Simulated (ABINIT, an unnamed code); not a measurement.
# TlBr (Pm-3m): G0W0 on several meshes in ABINIT, part 2 of 2

Wanted: mesh dependence of G0W0 for TlBr (Pm-3m).

ABINIT 10.8.3; PBE and many-body steps on it, plane waves. Known limits of the many-body steps: not at the basis limit; no spin-orbit coupling; coarse k mesh.

So far. Step 4 (4×4×4): The gap on the mesh goes from 1.86 eV to 3.54 eV, a correction of +1.68 eV. Step 5 (Empty states on the mesh, 6×6×6 mesh, 361 bands): On this mesh the gap is 1.862 eV.

### 6. Screening, 6×6×6 mesh, 353 bands, screening to 247.6 eV

This step: RPA screening on PBE, plane waves, norm-conserving pseudopotentials.

Contents of run.abi:

```
acell 3*1.0 Angstrom
rprim 
  3.980000000000 0.000000000000 0.000000000000
  0.000000000000 3.980000000000 0.000000000000
  0.000000000000 0.000000000000 3.980000000000
ntypat 2
znucl 81 35
natom 2
typat 1 2
xred 
  0.000000000000 0.000000000000 0.000000000000
  0.500000000000 0.500000000000 0.500000000000
pp_dirpath "pseudos"
pseudos "Tl.upf, Br.upf"
ecut 34
ngkpt 6 6 6
nshiftk 1
shiftk 0 0 0
kptopt 1
chksymbreak 0
istwfk *1
occopt 1
irdwfk 1
optdriver 3
nband 353
ecuteps 9.1
inclvkb 2
awtr 1
symchi 1
indata_prefix "in"
outdata_prefix "out"
tmpdata_prefix "tmp"
```

Launch:

```bash
> OMP_NUM_THREADS=1 mpirun -n 8 abinit run.abi > log
```

What it wrote:

```text
.Version 10.8.3 of ABINIT. v10.8.2 released Aug 2026.

 Symmetries : space group Pm -3 m (#221); Bravais cP (primitive cubic)
[... echo of the input left out ...]
== DATASET  1 ==================================================================
-   mpi_nproc: 8, omp_nthreads: 1 (-1 if OMP is not activated)

--- !DatasetInfo
iteration_state: {dtset: 1, }
dimensions: {natom: 2, nkpt: 20, mband: 353, nsppol: 1, nspinor: 1, nspden: 1, mpw: 4068, }
cutoff_energies: {ecut:  34.0, pawecutdg:  -1.0, }
electrons: {nelect:   3.80000000E+01, charge:   0.00000000E+00, occopt:   1.00000000E+00, tsmear:   1.00000000E-02, }

 SCREENING: Calculation of the susceptibility and dielectric matrices

 Based on a program developped by R.W. Godby, V. Olevano, G. Onida, and L. Reining.
 Incorporated in ABINIT by V. Olevano, G.-M. Rignanese, and M. Torrent.
.Using double precision arithmetic ; gwpc =  8

[... cell and pseudopotentials left out ...]
--------------------------------------------------------------------------------

 ==== K-mesh for the wavefunctions ====
 Number of points in the irreducible wedge :    20
[... list of points left out ...]
 Together with 48 symmetry operations and time-reversal symmetry
 yields   216 points in the full Brillouin Zone.

 ==== Q-mesh for the screening function ====
 Number of points in the irreducible wedge :    20
[... list of points left out ...]
 Together with 48 symmetry operations and time-reversal symmetry
 yields   216 points in the full Brillouin Zone.

 setmesh: FFT mesh size selected  =    30x   30x   30
          total number of points  =        27000

 vcoul_init : cutoff-mode = AUXILIARY_FUNCTION
 q-points for optical limit:   1
     1)      0.000010    0.000020    0.000030

- screening: taking advantage of time-reversal symmetry
- Maximum band index for partially occupied states nbvw = 19
- Remaining bands to be divided among processors   nbcw = 334
- Number of bands treated by each node ~41

 Number of electrons calculated from density =   38.0000; Expected =   38.0000
 average of density, n =  0.089318
 r_s =    1.3878
 omega_plasma =   28.8287 [eV]

 calculating chi0 at frequencies [eV] :
  1    0.000000E+00    0.000000E+00
  2    0.000000E+00    2.882866E+01

--------------------------------------------------------------------------------
  q-point number  1        q = ( 0.000000, 0.000000, 0.000000) [r.l.u.]
--------------------------------------------------------------------------------
[... chi0 elements left out ...]
 For q-point:  0.000010 0.000020 0.000030
  dielectric constant =   5.7183
  dielectric constant without local fields =   6.7080

  Average fulfillment of the sum rule on Im[epsilon] for q-point    1 :    100.35  [%]
[... wings left out ...]
  q-point number  2        q = ( 0.166667, 0.000000, 0.000000) [r.l.u.]
--------------------------------------------------------------------------------
[... chi0 elements left out ...]
  Average fulfillment of the sum rule on Im[epsilon] for q-point    2 :    115.34  [%]

 [... 18 further q-points ...]
```

Numbers from this step:

```
ε∞ with local fields, on this mesh, along the program's q direction : 5.718
the same without local fields                                       : 6.708
plasma frequency                                                    : 28.83 eV
plane waves in the screening matrix                                 : 587
```

### 7. 6×6×6

This step: G0W0 on PBE, plane waves, norm-conserving pseudopotentials.

Edit run.abi of step 6 so:

```diff
@@ -23,8 +23,17 @@
 irdwfk 1
-optdriver 3
+optdriver 4
 nband 353
+gwcalctyp 0
+ecutsigx 34
+symsigma 1
+nkptgw 2
+kptgw 
+  0.5000000000 0.0000000000 0.0000000000
+  0.0000000000 0.0000000000 0.0000000000
+bdgw 
+  17 22
+  17 21
 ecuteps 9.1
-inclvkb 2
-awtr 1
-symchi 1
+irdscr 1
+ppmodel 1
 indata_prefix "in"
```

What it wrote:

```text
.Version 10.8.3 of ABINIT. v10.8.2 released Aug 2026.

 Symmetries : space group Pm -3 m (#221); Bravais cP (primitive cubic)
[... echo of the input left out ...]
== DATASET  1 ==================================================================
-   mpi_nproc: 8, omp_nthreads: 1 (-1 if OMP is not activated)

--- !DatasetInfo
iteration_state: {dtset: 1, }
dimensions: {natom: 2, nkpt: 20, mband: 353, nsppol: 1, nspinor: 1, nspden: 1, mpw: 4068, }
cutoff_energies: {ecut:  34.0, pawecutdg:  -1.0, }
electrons: {nelect:   3.80000000E+01, charge:   0.00000000E+00, occopt:   1.00000000E+00, tsmear:   1.00000000E-02, }

 SIGMA: Calculation of the GW corrections

 Based on a program developped by R.W. Godby, V. Olevano, G. Onida, and L. Reining.
 Incorporated in ABINIT by V. Olevano, G.-M. Rignanese, and M. Torrent.
.Using double precision arithmetic ; gwpc =  8

[... cell and pseudopotentials left out ...]
--------------------------------------------------------------------------------

 ==== K-mesh for the wavefunctions ====
 Number of points in the irreducible wedge :    20
[... list of points left out ...]
 Together with 48 symmetry operations and time-reversal symmetry
 yields   216 points in the full Brillouin Zone.

 ==== Q-mesh for screening function ====
 Number of points in the irreducible wedge :    20
[... list of points left out ...]
 Together with 48 symmetry operations and time-reversal symmetry
 yields   216 points in the full Brillouin Zone.

 vcoul_init : cutoff-mode = AUXILIARY_FUNCTION
 q-points for optical limit:   1
     1)      0.000010    0.000020    0.000030
 setmesh: FFT mesh size selected  =    40x   40x   40
          total number of points  =        64000

 Number of electrons calculated from density =   38.0000; Expected =   38.0000
[...]
number of omega for Sigma on real axis              0
 max omega for Sigma on real axis  [eV]           0.00
 zcut for avoiding poles [eV]                     0.10

 EPSILON^-1 parameters (SCR file):
 dimension of the eps^-1 matrix on file            587
 dimension of the eps^-1 matrix used               587
 number of plane-waves for wavefunctions          3959
 number of bands                                   353
 number of q-points in IBZ                          20
 number of frequencies                               2
 number of real frequencies                          1
 number of imag frequencies                          1

 matrix elements of self-energy operator (all in [eV])

 Perturbative Calculation

--- !SelfEnergy_ee
iteration_state: {dtset: 1, }
kpoint     : [   0.500,    0.000,    0.000, ]
spin       : 1
KS_gap     :    1.862
QP_gap     :    3.571
Delta_QP_KS:    1.709
data: !SigmaeeData |
     Band     E0 <VxcDFT>   SigX SigC(E0)      Z dSigC/dE  Sig(E)    E-E0       E
       17   3.024 -14.776 -19.777   2.446   0.795  -0.258 -16.807  -2.031   0.993
       18   3.024 -14.776 -19.777   2.446   0.795  -0.258 -16.807  -2.031   0.993
       19   3.826 -14.938 -18.353   1.294   0.808  -0.238 -16.651  -1.713   2.113
[...]
--- !SelfEnergy_ee
iteration_state: {dtset: 1, }
kpoint     : [   0.000,    0.000,    0.000, ]
spin       : 1
KS_gap     :    8.321
QP_gap     :   10.463
Delta_QP_KS:    2.142
data: !SigmaeeData |
     Band     E0 <VxcDFT>   SigX SigC(E0)      Z dSigC/dE  Sig(E)    E-E0       E
[...]
20  10.846  -8.549  -4.243  -4.108   0.829  -0.206  -8.385   0.165  11.010
       21  10.846  -8.549  -4.243  -4.108   0.829  -0.206  -8.385   0.165  11.010

== END DATASET(S) ==============================================================
================================================================================

 -outvars: echo values of variables after computation  --------
           etotal      0.0000000000E+00
            nband         353
             nkpt          20
          spgroup         221
 [... the other variables as echoed above ...]

 Calculation completed.
```

This step gave:

```
G0W0 gap on the points computed              : 3.571 eV
starting gap on the mesh                     : 1.862 eV
k of the valence top                         : 0.5, 0, 0
k of the conduction bottom                   : 0.5, 0, 0
Z at the valence top                         : 0.808
Z at the conduction bottom                   : 0.834
least direct G0W0 gap on the computed points : 3.571 eV
```

Against G0W0 in ABINIT (4×4×4 mesh, 353 bands, screening to 247.6 eV, Godby-Needs plasmon pole), the gap moves by +0.026 eV.

### 8. Side by side

```csv
run,mesh,bands,screening cutoff (eV),DFT gap (eV),gap on the mesh (eV),direct (eV),ε∞ used
4×4×4,4×4×4,353,247.6,1.862,3.545,3.545,6.53
6×6×6,6×6×6,353,247.6,1.862,3.571,3.571,5.72
```

### 9. Outcome

```
4×4×4        : 3.545 eV
6×6×6        : 3.571 eV
known limits : not at the basis limit; no spin-orbit coupling; coarse k mesh
```

In words: 6×6×6: +0.026 eV against 4×4×4. Bands and cutoff are finite, so the gap is not at the basis limit. The miss can reach some tenths of an eV and take either sign; the mesh is an error of its own. In the G0W0 runs levels were corrected at 2 k points alone, so a gap called «on the mesh» is the least over those, and an edge elsewhere would be missed. The 4×4×4 mesh is coarse for this cell, which bears on the long-range parts of exchange and screening. Where an edge is built on 6p states of lead, bismuth or thallium, scalar-relativistic gaps usually stand too wide, by a few tenths to over one eV. The many-body steps are scalar-relativistic: spin-orbit coupling is not in them.

[Paths, hosts, dates, memory and timing lines, banners, echoed tables and standing remarks are left out of the program output.]

[Logs are printed without paths, hosts, clocks, repeated set-up lines and the standing remarks that a program may print on its own settings, such as how far it seeks lower states.]

[Runs of the session that timed out or met a known fault of the program may be left out.]

[Hosts, paths, dates, database ids (printed as entryN), source tags and the programs' standing remarks are cut or masked in the printed files.]

[G0W0 gaps are taken among the corrected bands and points alone; a level outside them can change the order at an edge.]

[Where the unnamed code stands beside ABINIT at settings called matched, ABINIT's density can come from a denser mesh and the files from another edition; pairs whose starting gaps differed by over 0.03 eV were left out, so agreement reads better than it is.]
